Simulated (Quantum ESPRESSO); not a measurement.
# Collinear magnetic orders of CsNiCl3 with Quantum ESPRESSO

Wanted: the moments of CsNiCl3 and the energy of each order that was tried.

Program: Quantum ESPRESSO 7.5. Level of theory: PBE with U = 6 eV on Ni d (ortho-atomic projectors); plane waves with GBRV 1.5 PBE potentials, no spin-orbit coupling. Results are calculated unless marked as measured.

## Step 1: Starting point

The structure is hexagonal, space group P6_3/mmc (No. 194). Conventional cell: a = 7.118 Å, b = 7.118 Å, c = 5.909 Å, α = 90.00°, β = 90.00°, γ = 120.00°. Nearest to Cs lie 12 Cl at 3.56 to 3.69 Å. Ni has 6 Cl at 2.41 Å nearest. Nearest to Cl lie 2 Ni at 2.41 Å and 4 Cs at 3.56 to 3.69 Å. Farther neighbours and most contacts between anions are not listed.

The cell comes from the Crystallography Open Database.

## Step 2: Run 1 (ferro ++)

The signs are those of the starting moments on the seeded atoms, the atoms that are given a moment.

Contents of pw.in:

```
&CONTROL
  calculation = 'scf'
  prefix = 'pwscf'
  outdir = './tmp'
  pseudo_dir = './pseudo'
  disk_io = 'nowf'
/
&SYSTEM
  ibrav = 0
  celldm(1) = 8
  nat = 10
  ntyp = 3
  ecutwfc = 40
  ecutrho = 280
  nbnd = 64
  occupations = 'smearing'
  smearing = 'fd'
  degauss = 0.00367493
  nspin = 2
  starting_magnetization(1) = 0
  starting_magnetization(2) = 0.1111
  starting_magnetization(3) = 0
/
&ELECTRONS
  conv_thr = 2d-08
  electron_maxstep = 150
  mixing_beta = 0.3
/
ATOMIC_SPECIES
Cs    132.9055 cs_pbe_v1.uspp.F.UPF
Ni     58.6934 ni_pbe_v1.4.uspp.F.UPF
Cl     35.4500 cl_pbe_v1.4.uspp.F.UPF
CELL_PARAMETERS alat
   1.6815019272686    0.0000000000000    0.0000000000000
  -0.8407509636343    1.4562233855177    0.0000000000000
   0.0000000000000    0.0000000000000    1.3956808509189
ATOMIC_POSITIONS crystal
Cs      0.3333333333    0.6666666667    0.7500000000
Cs      0.6666666667    0.3333333333    0.2500000000
Ni      0.0000000000    0.0000000000    0.0000000000
Ni      0.0000000000    0.0000000000    0.5000000000
Cl      0.1543200000    0.3086400000    0.2500000000
Cl      0.8456800000    0.1543200000    0.7500000000
Cl      0.6913600000    0.8456800000    0.2500000000
Cl      0.8456800000    0.6913600000    0.7500000000
Cl      0.1543200000    0.8456800000    0.2500000000
Cl      0.3086400000    0.1543200000    0.7500000000
K_POINTS automatic
4 4 4 0 0 0
HUBBARD {ortho-atomic}
U Ni-3d 6.0000
```

Command:

```bash
$ OMP_NUM_THREADS=1 mpirun -n 4 pw.x -nk 4 -in pw.in > pw.out
```

The program printed:

```text
Program PWSCF v.7.5 starts

     Message from routine setup:
     using ibrav=0 with symmetry is DISCOURAGED, use correct ibrav instead

     K-points division:     npool     =       4
     Subspace diagonalization in iterative solution of the eigenvalue problem:

     G-vector sticks info
     --------------------
     sticks:   dense  smooth     PW     G-vecs:    dense   smooth      PW
     Sum        3481    1993    559               138383    59757    8909

     Using Slab Decomposition

     bravais-lattice index     =            0
     lattice parameter (alat)  =       8.0000  a.u.
     unit-cell volume          =    1749.7720 (a.u.)^3
     number of atoms/cell      =           10
     number of atomic types    =            3
     number of electrons       =        96.00
     number of Kohn-Sham states=           64
     kinetic-energy cutoff     =      40.0000  Ry
     charge density cutoff     =     280.0000  Ry
     scf convergence threshold =      2.0E-08
     mixing beta               =       0.3000
     number of iterations used =            8  plain     mixing
     Exchange-correlation=  SLA  PW   PBX  PBC
                           (   1   4   3   4   0   0   0)
     Hubbard projectors: ortho-atomic
     Hubbard parameters of DFT+U (Dudarev formulation) in eV:
     U(Ni-3d) =  6.0000

     Internal variables: lda_plus_u =T, lda_plus_u_kind = 0

     Internal variables: orbital_resolved =F, hub_pot_fix =F, apply_U = F

     celldm(1)=   8.000000  celldm(2)=   0.000000  celldm(3)=   0.000000
     celldm(4)=   0.000000  celldm(5)=   0.000000  celldm(6)=   0.000000

     crystal axes: (cart. coord. in units of alat)
               a(1) = (   1.681502   0.000000   0.000000 )
               a(2) = (  -0.840751   1.456223   0.000000 )
               a(3) = (   0.000000   0.000000   1.395681 )

     reciprocal axes: (cart. coord. in units 2 pi/alat)
               b(1) = (  0.594706  0.343354 -0.000000 )
               b(2) = (  0.000000  0.686708  0.000000 )
               b(3) = (  0.000000 -0.000000  0.716496 )

     PseudoPot. # 1 for Cs read from file:
     cs_pbe_v1.uspp.F.UPF
     Pseudo is Ultrasoft + core correction, Zval =  9.0
     Generated by new atomic code, or converted to UPF format
     Using radial grid of  905 points,  6 beta functions with:
                l(1) =   0
                l(2) =   0
                l(3) =   1
                l(4) =   1
                l(5) =   2
                l(6) =   2
     Q(r) pseudized with  6 coefficients,  rinner =    1.500   1.500   1.500
                                                       1.500   1.500

     PseudoPot. # 2 for Ni read from file:
     ni_pbe_v1.4.uspp.F.UPF
     Pseudo is Ultrasoft + core correction, Zval = 18.0
     Generated by new atomic code, or converted to UPF format
     Using radial grid of  865 points,  6 beta functions with:
                l(1) =   0
                l(2) =   0
                l(3) =   1
                l(4) =   1
                l(5) =   2
                l(6) =   2
     Q(r) pseudized with 10 coefficients,  rinner =    0.980   0.980   0.980
                                                       0.980   0.980

     PseudoPot. # 3 for Cl read from file:
     cl_pbe_v1.4.uspp.F.UPF
     Pseudo is Ultrasoft + core correction, Zval =  7.0
     Generated by new atomic code, or converted to UPF format
     Using radial grid of  909 points,  6 beta functions with:
                l(1) =   0
                l(2) =   0
                l(3) =   1
                l(4) =   1
                l(5) =   2
                l(6) =   2
     Q(r) pseudized with  8 coefficients,  rinner =    1.300   1.300   1.300
                                                       1.300   1.300

     atomic species   valence    mass     pseudopotential
     Cs                9.00   132.90550     Cs( 1.00)
     Ni               18.00    58.69340     Ni( 1.00)
     Cl                7.00    35.45000     Cl( 1.00)

     Starting magnetic structure
     atomic species   magnetization
     Cs              0.000
     Ni              0.111
     Cl              0.000

     24 Sym. Ops., with inversion, found (12 have fractional translation)

   Cartesian axes

     site n.     atom                  positions (alat units)
         1        Cs     tau(   1) = (  -0.0000000   0.9708156   1.0467606  )
         2        Cs     tau(   2) = (   0.8407510   0.4854078   0.3489202  )
         3        Ni     tau(   3) = (   0.0000000   0.0000000   0.0000000  )
         4        Ni     tau(   4) = (   0.0000000   0.0000000   0.6978404  )
         5        Cl     tau(   5) = (   0.0000000   0.4494488   0.3489202  )
         6        Cl     tau(   6) = (   1.2922679   0.2247244   1.0467606  )
         7        Cl     tau(   7) = (   0.4515169   1.2314990   0.3489202  )
         8        Cl     tau(   8) = (   0.8407510   1.0067746   1.0467606  )
         9        Cl     tau(   9) = (  -0.4515169   1.2314990   0.3489202  )
        10        Cl     tau(  10) = (   0.3892341   0.2247244   1.0467606  )

     number of k points=    12  Fermi-Dirac smearing, width (Ry)=  0.0037
                       cart. coord. in units 2pi/alat
        k(    1) = (   0.0000000   0.0000000   0.0000000), wk =   0.0156250
        k(    2) = (   0.0000000   0.0000000   0.1791240), wk =   0.0312500
        k(    3) = (   0.0000000   0.0000000  -0.3582481), wk =   0.0156250
        k(    4) = (   0.0000000   0.1716770   0.0000000), wk =   0.0937500
        k(    5) = (   0.0000000   0.1716770   0.1791240), wk =   0.1875000
        [... 7 further k-points ...]

     Dense  grid:   138383 G-vectors     FFT dimensions: (  72,  72,  60)

     Smooth grid:    59757 G-vectors     FFT dimensions: (  60,  60,  48)

     Check: negative core charge=   -0.000003
     Generating pointlists ...
     new r_m :   0.3471 (alat units)  2.7770 (a.u.) for type    1
     new r_m :   0.2347 (alat units)  1.8777 (a.u.) for type    2
     new r_m :   0.2347 (alat units)  1.8777 (a.u.) for type    3

     Initial potential from superposition of free atoms

     starting charge      91.9212, renormalised to      96.0000

     negative rho (up, down):  4.663E-02 4.664E-02

     STARTING HUBBARD OCCUPATIONS:

     =================== HUBBARD OCCUPATIONS ===================
     ------------------------ ATOM    3 ------------------------
     Tr[ns(  3)] (up, down, total) =   5.00000  3.00000  8.00000
     Atomic magnetic moment for atom   3 =   2.00000
     [... lines left out ...]
     ------------------------ ATOM    4 ------------------------
     Tr[ns(  4)] (up, down, total) =   5.00000  3.00000  8.00000
     Atomic magnetic moment for atom   4 =   2.00000
     [... lines left out ...]
     Number of occupied Hubbard levels =   16.0000

     Atomic wfc used for Hubbard projectors are orthogonalized

     Starting wfcs are   76 randomized atomic wfcs

     Self-consistent Calculation

     iteration #  1     ecut=    40.00 Ry     beta= 0.30
     Davidson diagonalization with overlap
     ethr =  1.00E-02,  avg # of iterations =  5.1

     =================== HUBBARD OCCUPATIONS ===================
     ------------------------ ATOM    3 ------------------------
     Tr[ns(  3)] (up, down, total) =   4.78281  2.75557  7.53839
     Atomic magnetic moment for atom   3 =   2.02724
     [... lines left out ...]
     ------------------------ ATOM    4 ------------------------
     Tr[ns(  4)] (up, down, total) =   4.78281  2.75557  7.53839
     Atomic magnetic moment for atom   4 =   2.02724
     [... lines left out ...]
     Number of occupied Hubbard levels =   15.0768

     negative rho (up, down):  4.588E-02 4.556E-02

     total energy              =   -1011.40916753 Ry
     estimated scf accuracy    <       7.97773160 Ry

     total magnetization       =     4.00 Bohr mag/cell
     absolute magnetization    =     4.70 Bohr mag/cell

     iteration #  2     ecut=    40.00 Ry     beta= 0.30
     Davidson diagonalization with overlap
     ethr =  8.31E-03,  avg # of iterations =  2.5

     negative rho (up, down):  4.520E-02 4.450E-02

     total energy              =   -1012.73799079 Ry
     estimated scf accuracy    <       2.03559130 Ry

     total magnetization       =     4.00 Bohr mag/cell
     absolute magnetization    =     4.05 Bohr mag/cell

     iteration #  3     ecut=    40.00 Ry     beta= 0.30
     Davidson diagonalization with overlap
     ethr =  2.12E-03,  avg # of iterations =  2.0

     negative rho (up, down):  4.460E-02 4.377E-02

     total energy              =   -1013.08526035 Ry
     estimated scf accuracy    <       0.24932681 Ry

     total magnetization       =     4.00 Bohr mag/cell
     absolute magnetization    =     4.14 Bohr mag/cell

     [... further iterations left out ...]

     iteration # 12     ecut=    40.00 Ry     beta= 0.30
     Davidson diagonalization with overlap
     ethr =  5.72E-09,  avg # of iterations =  4.3

     negative rho (up, down):  4.350E-02 4.244E-02

     total energy              =   -1013.13085442 Ry
     estimated scf accuracy    <       0.00000501 Ry

     total magnetization       =     4.00 Bohr mag/cell
     absolute magnetization    =     4.13 Bohr mag/cell

     iteration # 13     ecut=    40.00 Ry     beta= 0.30
     Davidson diagonalization with overlap
     ethr =  5.22E-09,  avg # of iterations =  2.1

     negative rho (up, down):  4.350E-02 4.244E-02

     total energy              =   -1013.13085913 Ry
     estimated scf accuracy    <       0.00000056 Ry

     total magnetization       =     4.00 Bohr mag/cell
     absolute magnetization    =     4.13 Bohr mag/cell

     iteration # 14     ecut=    40.00 Ry     beta= 0.30
     Davidson diagonalization with overlap
     ethr =  5.88E-10,  avg # of iterations =  2.8

     negative rho (up, down):  4.350E-02 4.243E-02

     total energy              =   -1013.13086057 Ry
     estimated scf accuracy    <       0.00000008 Ry

     total magnetization       =     4.00 Bohr mag/cell
     absolute magnetization    =     4.13 Bohr mag/cell

     iteration # 15     ecut=    40.00 Ry     beta= 0.30
     Davidson diagonalization with overlap
     ethr =  8.69E-11,  avg # of iterations =  2.6

     negative rho (up, down):  4.350E-02 4.243E-02

     Magnetic moment per site  (integrated on atomic sphere of radius R)
     atom   1 (R=0.347)  charge=  7.4055  magn=  0.0037
     atom   2 (R=0.347)  charge=  7.4055  magn=  0.0037
     atom   3 (R=0.235)  charge= 16.1971  magn=  1.6833
     atom   4 (R=0.235)  charge= 16.1971  magn=  1.6833
     atom   5 (R=0.235)  charge=  5.2881  magn=  0.0802
     atom   6 (R=0.235)  charge=  5.2881  magn=  0.0802
     atom   7 (R=0.235)  charge=  5.2881  magn=  0.0802
     atom   8 (R=0.235)  charge=  5.2881  magn=  0.0802
     atom   9 (R=0.235)  charge=  5.2881  magn=  0.0802
     atom  10 (R=0.235)  charge=  5.2881  magn=  0.0802

     End of self-consistent calculation

     =================== HUBBARD OCCUPATIONS ===================
     ------------------------ ATOM    3 ------------------------
     Tr[ns(  3)] (up, down, total) =   4.97576  3.29768  8.27344
     Atomic magnetic moment for atom   3 =   1.67808
     [... lines left out ...]
     ------------------------ ATOM    4 ------------------------
     Tr[ns(  4)] (up, down, total) =   4.97576  3.29768  8.27344
     Atomic magnetic moment for atom   4 =   1.67808
     [... lines left out ...]
     Number of occupied Hubbard levels =   16.5469

     [... lines left out ...]
     the Fermi energy is     5.2792 ev

!    total energy              =   -1013.13086185 Ry
     estimated scf accuracy    <       0.00000001 Ry
     smearing contrib. (-TS)   =      -0.00000000 Ry
     internal energy E=F+TS    =   -1013.13086185 Ry

     The total energy is F=E-TS. E is the sum of the following terms:
     one-electron contribution =    -901.71923178 Ry
     hartree contribution      =     484.78549614 Ry
     xc contribution           =    -188.57401120 Ry
     ewald contribution        =    -407.76708713 Ry
     Hubbard energy            =       0.14397212 Ry

     total magnetization       =     4.00 Bohr mag/cell
     absolute magnetization    =     4.13 Bohr mag/cell

     convergence has been achieved in  15 iterations

=------------------------------------------------------------------------------=
   JOB DONE.
=------------------------------------------------------------------------------=
```

It took 84 s on 4 MPI ranks of Intel Xeon 6975P-C (Granite Rapids), shared host; peak memory 1.3 GiB; 5.6 min of CPU time.

Spin moment in the atom's sphere by atom:

| atom | spin moment in the atom's sphere (μB) |
| --- | --- |
| Cs1 | 0.00 |
| Cs2 | 0.00 |
| Ni3 | 1.68 |
| Ni4 | 1.68 |
| Cl5 | 0.08 |
| Cl6 | 0.08 |
| Cl7 | 0.08 |
| Cl8 | 0.08 |
| Cl9 | 0.08 |
| Cl10 | 0.08 |

This step gave:

```
smearing term TS       : 4.42e-13 eV
magnetization          : 4 μB
absolute magnetization : 4.13 μB
final state            : ferromagnetic
```

Spin density in the ab plane at fractional z = 0.250, with atoms of Cs and Cl within 0.2 Å of it.

Ten even steps from '_' (-0.004 e/Å³) to '@' (0.054 e/Å³), each cell a mean:
```
____::++==..________________::++==..____
__--%%##--__________________--@@**..____
::##**__--::....____..::--::__@@++..____
--++----++--....__..::==++::--++::____..
......----....____..::--::__......____..
____........______......________________
____......________....__________________
________________________________________
________........________________________
______..::::....________________________
____..--==--..__________________________
____..====..____________________________
____....::______________________________
..====--==..____________________________
--##@@##--..__________________________..
::====::..____________________________..
________________________________________
________________________________________
______..::..__________________....______
```
Columns run along a (7.1 Å), rows up along b (7.1 Å). Atoms in or near the plane, at fractional coordinates: Cs at (0.67, 0.33), Cl at (0.15, 0.31), Cl at (0.69, 0.85), Cl at (0.15, 0.85).

Valence density in the ab plane at fractional z = 0.250, with atoms of Cs and Cl within 0.2 Å of it. It is the smooth field of the valence electrons, not physical close to the nuclei.

Ten even steps from '_' (0.0 e/Å³) to '@' (1.7 e/Å³), each cell a mean:
```
....--**%%**--..________..==####++::....
..==%%%%@@%%--..______..++@@%%@@##--....
--##**__%%##::______..--%%==__@@++::__..
==@@##**%%--..______..++@@**####--..__..
==%%@@##==..________::++%%@@##--..____..
::====::..__________..--==--::________..
......________________......____________
________________________________________
____________________________........____
______..::::..__________..--====--..____
__..::++**++::..______::==**++**++::____
..--##@@@@%%--..____..==++----++++::____
::####..%%%%::____..--++--++--**--..____
==@@**==@@==..____..==++----++==..____..
==%%@@%%++..______..==****++==..______..
--++++--..________..::====--..________..
..::....____________......____________..
......____..____________________________
__....::::::....__________..::::::......
```
Columns run along a (7.1 Å), rows up along b (7.1 Å). Atoms in or near the plane, at fractional coordinates: Cs at (0.67, 0.33), Cl at (0.15, 0.31), Cl at (0.69, 0.85), Cl at (0.15, 0.85).

(Continued in part 2 of 2.)

[Logs and program files are shortened in this print: banners, set-up blocks, solver, clock and traceback lines can be left out without a mark of their own.]

[Logs are printed without paths, hosts, clocks, repeated set-up lines and the standing remarks that a program may print on its own settings, such as how far it seeks lower states.]

[Hosts, paths, dates, database ids (printed as entryN), source tags and the programs' standing remarks are cut or masked in the printed files.]

[Where a cell is said to come from a database of computed structures, the database is the Materials Project.]
